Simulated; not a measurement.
# K_Mg in MgF2 (P4_2/mnm), charge +1, part 2 of 2

Wanted: the geometry of K_Mg at charge +1 in MgF2 (P4_2/mnm), and the states that it brings. We take a cell of 72 host atoms with 1 Mg taken out and 1 K put in.

Plane-wave PAW DFT, PBEsol; relaxation and single points of a defect supercell at fixed charge in a uniform background.

So far: Starting point; Relaxation, PBEsol.

### Step 3. Levels and charges at this geometry

Level of this step: plane-wave PAW DFT, PBEsol; single point of a charged defect supercell on the structure relaxed with PBEsol; PAW set soft_1.

Defect states can disperse in a cell of this size, so the energy is taken again at a 2×2×2 shifted mesh, on the relaxed structure. This run also reports how far each state near the gap is spread.

The sampling is now a 2×2×2 shifted mesh.

File qp1.point/input.yaml:

```yaml
crystal:
  checkpoint: "../qp1.relax_smeared.run"
  host: checkpoint
total_charge: 1
basis:
  ecutwfc: 420
  xc_grid: 2
hamiltonian:
  xc: pbesol
  pseudopotentials: { kind: paw, paw: { folder: soft_1 }, xc_functional: pbe }
kpoints:
  mp_grid: { grid: [2, 2, 2], shift: [0.5, 0.5, 0.5] }
scf:
  occupations: { method: fermi_dirac, width: 0.01 }
  max_iter: 80
output:
  forces: true
  eigenvalues: true
  charged_corrections:
    epsilon: [2.03, 2.03, 2.06]
    static_epsilon: [5.73, 5.73, 4.84]
    defect_position: [0.5, 0.5, 0.666667]
  eigenstates: { localisation: true }
  populations: true
  band_densities: [{ bands: [v1, v1] }, { bands: [c1, c1] }]
  write_density: true
  write_potential: true
  volumetric_format: npy
checkpoint:
  read: "../qp1.relax_smeared.run"
  write: "../qp1.point.run"
  compress: false
  write_wavefunctions: false
  write_every: 100000
```

Command:

```sh
> dft run input.yaml --threads 4 --pin off --max-ram 15073MiB --backend cpu --events-out ev --progress --plain --runs-dir out
```

Numbers of over 12 decimals in the logs are rounded to 6 here.

What it wrote:

```text
[...]
crystal.checkpoint: the structure is that of <dir>, a `relax` run, at its step 7: its result, under pbesol at a charge of 1 e; 72 atoms read, 0 with a starting moment; crystal.structure_sha256 for this input is
[...]
Crystal: 72 atoms, lattice volume = 791.292 Å³
Basis set: ecut = 420 eV, 15483 PW (Γ), exchange–correlation on 128×128×128 points (8 copies of the dense FFT grid, shifted against one another)
Bands: 359, of which v1, the nominal top of the filled ones, is band 287 counted from 1 (286 counted from 0)
Symmetry: 1 space group operations
[...]
k-points: 4 of 8 (time reversal used)
[...]
Stability of the state it starts from, as read at its close in the unpolarized treatment: not read negative (Ritz values of 1 − χ₀K, real part plus size of imaginary part, from 1.1 to 1.3, by its mixing steps under no symmetry)
[...]
iter 1 solved again at ethr=1.20e-4 eV; its pass at ethr=3.10e-3 eV (dr2=6.91e-1 eV) is discarded
[...]
SCF iter  17: F=-84029.579155 eV  HF=-84029.579155 eV  |F-HF|=4.43e-8  |Δ(HF+E_count)|=   1.56e-8  Δρ=2.48e-6  dr2=5.07e-8  ethr=1.74e-11  ⟨swp⟩=9.2  Hψ=8227  notcnv=0
SCF 1 converged in 17 iterations: F = -84029.579155 eV  dr2 = 5.07e-8
[...]
SCF converged after 17 iterations
Free energy (F): -84029.579155 eV
[...]
Internal energy: -84029.567067 eV  (E = F + TS)
E sigma→0 (E₀):  -84029.573111 eV
Entropy (-TS):   -0.012089 eV (-0.168 meV/atom)
Fermi energy:    2.095143 eV
[...]
--- Forces (eV/Å), atoms counted from 1 ---
  atom   1  Mg    -0.01718198     0.00028450     0.00717036
  atom   2  Mg    -0.00331540     0.01042721     0.00661894
  [... 12 atoms left out ...]
  atom  15  F      0.00291847     0.00277753     0.01416525
  [... 12 atoms left out ...]
  atom  28  F      0.01884809     0.02031393     0.00364618
  [... 4 atoms left out ...]
  atom  33  F     -0.00888795    -0.01777608    -0.00083430
  atom  34  F     -0.01945943    -0.02040055    -0.00426617
  [... 13 atoms left out ...]
  atom  48  F      0.02045647     0.01976947     0.00051690
  [... 5 atoms left out ...]
  atom  54  F     -0.02022959    -0.02096848    -0.00244636
  [... 1 atom left out ...]
  atom  56  Mg    -0.00107624     0.01422079     0.00435273
  [... 5 atoms left out ...]
  atom  62  Mg    -0.01147552     0.00286383    -0.00427892
  [... 5 atoms left out ...]
  atom  68  K     -0.00156228     0.00434980    -0.00096770
  [... 2 atoms left out ...]
  atom  71  F      0.00466594    -0.00535616    -0.01249132
  [... 1 atom left out ...]
  max |Σ_I F_I| component: 6.62e-6 eV/Å
[...]
F Makov-Payne    = n/a  (the rows are of the electrons' constant alone; dft place-levels tells what screens the charge)
[...]
--- Band table (eV) ---
[...]
[... further k-points left out ...]
--- Löwdin populations: 72 sites ---
  site symbol       q [e]
     0     Mg      8.3411
     1     Mg      8.3410
  [... 12 atoms left out ...]
    14      F      7.7088
  [... 12 atoms left out ...]
    27      F      7.6944
  [... 4 atoms left out ...]
    32      F      7.7551
    33      F      7.6945
  [... 13 atoms left out ...]
    47      F      7.6955
  [... 5 atoms left out ...]
    53      F      7.6954
  [... 1 atom left out ...]
    55     Mg      8.3349
  [... 5 atoms left out ...]
    61     Mg      8.3349
  [... 5 atoms left out ...]
    67      K      8.1707
  [... 2 atoms left out ...]
    70      F      7.7087
  [... 1 atom left out ...]
  spilling = 0.004073 (of n_electrons = 574.000000)
--- Band densities, each state counted as filled ---
  window                                       electrons  max residual (eV)  cut levels
  bands: [v1, v1]                               2.000000             2.1e-9           0
  bands: [c1, c1]                               2.000000             3.0e-8           0
```

Run time: 2.1 min. Hardware: 4 threads of AMD EPYC 7R13 (Zen 3), shared host; peak memory 4.9 GiB.

Reading the cycles: dr2 is the Hartree energy of the density residual (eV), the measure of convergence; HF is the Harris–Foulkes estimate of the energy, which meets the free energy F at convergence.

Under PBEsol at a 2×2×2 shifted mesh the largest force component on this structure is 0.03 eV/Å.

States next to the filling edge at the first k-point, on the run's own zero (eigenstates.tsv). The participation number counts the atoms that a state is spread over, of 72; bands count from 0.

```csv
spin,band,energy (eV),occupation,participation,largest share on,share
both,281,1.944,2.00,9.8,F71,0.21
both,282,1.959,2.00,18.6,F34,0.11
both,283,1.967,2.00,17.3,F28,0.11
both,284,2.026,2.00,8.2,F15,0.23
both,285,2.037,1.99,14.4,F48,0.12
both,286,2.043,1.99,11.8,F28,0.17
both,287,2.129,0.07,31.6,F34,0.07
both,288,9.890,0.00,69.6,F35,0.02
both,289,11.053,0.00,54.2,F35,0.03
both,290,11.124,0.00,53.5,F3,0.04
both,291,11.245,0.00,55.0,F57,0.04
```

Löwdin populations of the atoms near the centre, and their excess over far atoms of the same element, which can also hold differences between inequivalent host sites (the log counts sites from 0):

```csv
atom,distance from the centre (Å),electrons,excess
K68,0.01,8.171,-
F71,2.27,7.709,-0.042
F15,2.28,7.709,-0.042
F48,2.37,7.695,-0.055
F28,2.38,7.694,-0.056
F54,2.38,7.695,-0.055
F34,2.39,7.694,-0.056
Mg62,3.12,8.335,-0.006
```

Valence density in the ab plane at fractional z = 0.667, through the centre, with atoms of Mg and F and K within 0.45 Å of it. It is the smooth field of the valence electrons, not physical close to the nuclei.

Ten steps, logarithmic in the rise over the least value, from '0' (0 e/Å³) to '9' (23 e/Å³), each cell a mean:
```
86100000011388610000001137
31000001232123100000134322
00000013675210000001367631
00000014786310000001378731
00000013665200000001256520
00011111232100002321122200
00244310000000024663100000
01478620000000026875100000
01478630000000125764100000
11355410000233212331000000
74122100001455421100000026
97200000002566531000000048
96100000002466531000001137
42000001111344320000133313
00000013552111100001367521
00000026874100000001478630
00000026874100000001366520
00011113542000001111122200
00244211110000024531000000
01477520000000147762000000
02588520000000147862000000
11456310000001135531000000
64222100000156411110000025
97200000000499710000000049
```
Columns run along a (9.3 Å), rows up along b (9.3 Å). Atoms in or near the plane, at fractional coordinates: Mg at (0.00, 0.00), F at (0.33, 0.33), F at (0.14, 0.15), Mg at (0.00, 0.50), F at (0.35, 0.85), F at (0.15, 0.65), Mg at (0.50, 0.00), F at (0.85, 0.35), F at (0.65, 0.15), K at (0.50, 0.50), F at (0.85, 0.85), F at (0.67, 0.67).

Electrostatic potential energy in the ab plane at fractional z = 0.667, through the centre, with atoms of Mg and F and K within 0.45 Å of it. With pseudopotentials it is smooth inside the atoms' cores, unlike the true potential.

Values in eV, 13 rows by 16 columns, each cell a mean:
```
-33  -4   8  10  10   6   1 -26 -32  -5   8  10  10   4   0 -25
  4   7   9   9   0 -31 -19   4   4   7   9  10   2 -33 -26   4
 10  10   9   8   2 -21  -9  10  10  10  10   8   5 -15  -8  10
 10   6  -9   0   8   9  10  10  11   8 -18 -17   7   9  10  10
  7  -8 -38 -18   9   9   9   7   7   4 -27 -24   7  10   9   7
-23  -2  -2   7  10   9   3 -16 -21  -2   7   9  11   9   4 -17
-44 -12   7  10  11   9  -2 -33 -37 -12   8  10  11   9   0 -39
-11   3   9  10   8   1   5  -6  -9   3   9  10   7 -12  -5  -6
  8   9   9   9 -16 -37  -8   9   9   9   9   9  -4 -37 -21   9
 11  10   8   8   0 -11   5  11  11  10   7   7   6   1   6  11
 10  -6 -30  -6   8   9  10  10  10  -5 -33 -13   8   9  10   9
 -1  -9 -27  -4  10   9   7   1  -1  -4 -23  -4  10   9   7   1
-41  -9   7  10  11   9   0 -35 -41 -10   7  10  11   9   1 -35
```
Columns run along a (9.3 Å; values clipped at the 3rd and 97th percentile), rows up along b (9.3 Å). Atoms in or near the plane, at fractional coordinates: Mg at (0.00, 0.00), F at (0.33, 0.33), F at (0.14, 0.15), Mg at (0.00, 0.50), F at (0.35, 0.85), F at (0.15, 0.65), Mg at (0.50, 0.00), F at (0.85, 0.35), F at (0.65, 0.15), K at (0.50, 0.50), F at (0.85, 0.85), F at (0.67, 0.67).

From the caveats of place-levels on the PBEsol run of this state at a 2×2×2 shifted mesh, each cut to its opening words:

- charge +1: it parts from the run at its places by a charge that spreads by about 4 Å along one vector (1.6 Å or more is wide), by its potential at epsilon [2.03, 2.03, [...]
- charge +1: a band-filling correction moves a carrier to the host's band edge, which changes its energy by -0.274 eV
- charge +1: its alignment with the host at atomic sites is doubtful: the mean over the far sites moves by +0.0756 eV from their farther parts to their nearer, more than [...]

### Step 4. What came out

```
charge                                                                 : +1
total moment                                                           : none, the run has no spin polarisation
energy over the lowest state of this charge, uncorrected               : 0.02 eV
energy gained in the first finished relaxation of this state as set up : 4.32 eV, from the randomly displaced start
largest displacement from the ideal sites                              : 0.40 Å
neighbours of K68                                                      : F 2.28, F 2.28, F 2.38, F 2.38, F 2.39, F 2.39 Å
move of K68 off its site                                               : 0.01 Å
states at the filling edge                                             : filled in part
```

At charge +1 the cell relaxes by 4.32 eV from its start (a figure that depends in part on that start) in its first finished relaxation; after the last one (PBEsol) atoms stand up to 0.40 Å from the ideal sites. place-levels (PBEsol) holds charge +1 at 0 μB (lowest) and 2 μB (0.00 eV over the lowest), and puts (+1/0) at 0.00 eV (with band filling) above the valence top, with a gap of 6.89 eV. Another run of this charge, with another spin or start, lies 0.02 eV lower under PBEsol at a 2×2×2 shifted mesh, a margin that sampling or further relaxation can turn. The energy fell by 4.316 eV from the randomly displaced start; against the sites as typed, F34 ends farthest off, by 0.40 Å, once the mean shift is taken out. Against a neutral run at the same places, place-levels reads the difference in charge as wide (4.05 Å where it is widest against the cell, wide from 1.59 Å); the carrier so read can be that of either run. Under PBEsol at a 2×2×2 shifted mesh, some levels at the filling edge are filled in part, under a smearing of 0.01 eV. Under PBEsol at a 2×2×2 shifted mesh, the place-levels run that reads this state adds a band-filling term of -0.27 eV, which it does where it finds carriers beyond a band edge of the host. Fixed occupations did not converge here, and a width of 0.01 eV did. Keep in mind: PBEsol makes the gap too small and tends to spread out bound carriers.

[Logs are printed without paths, hosts, clocks, repeated set-up lines and the standing remarks that a program may print on its own settings, such as how far it seeks lower states.]

[Hosts, paths, dates, database ids (printed as entryN), source tags and the programs' standing remarks are cut or masked in the printed files.]

[A defect's name tells the site on which it was built; relaxed atoms can leave that site.]

[For some hosts the program warned that the k-mesh of the response run may be too coarse for force constants and the static dielectric constant; such warnings are not shown here.]
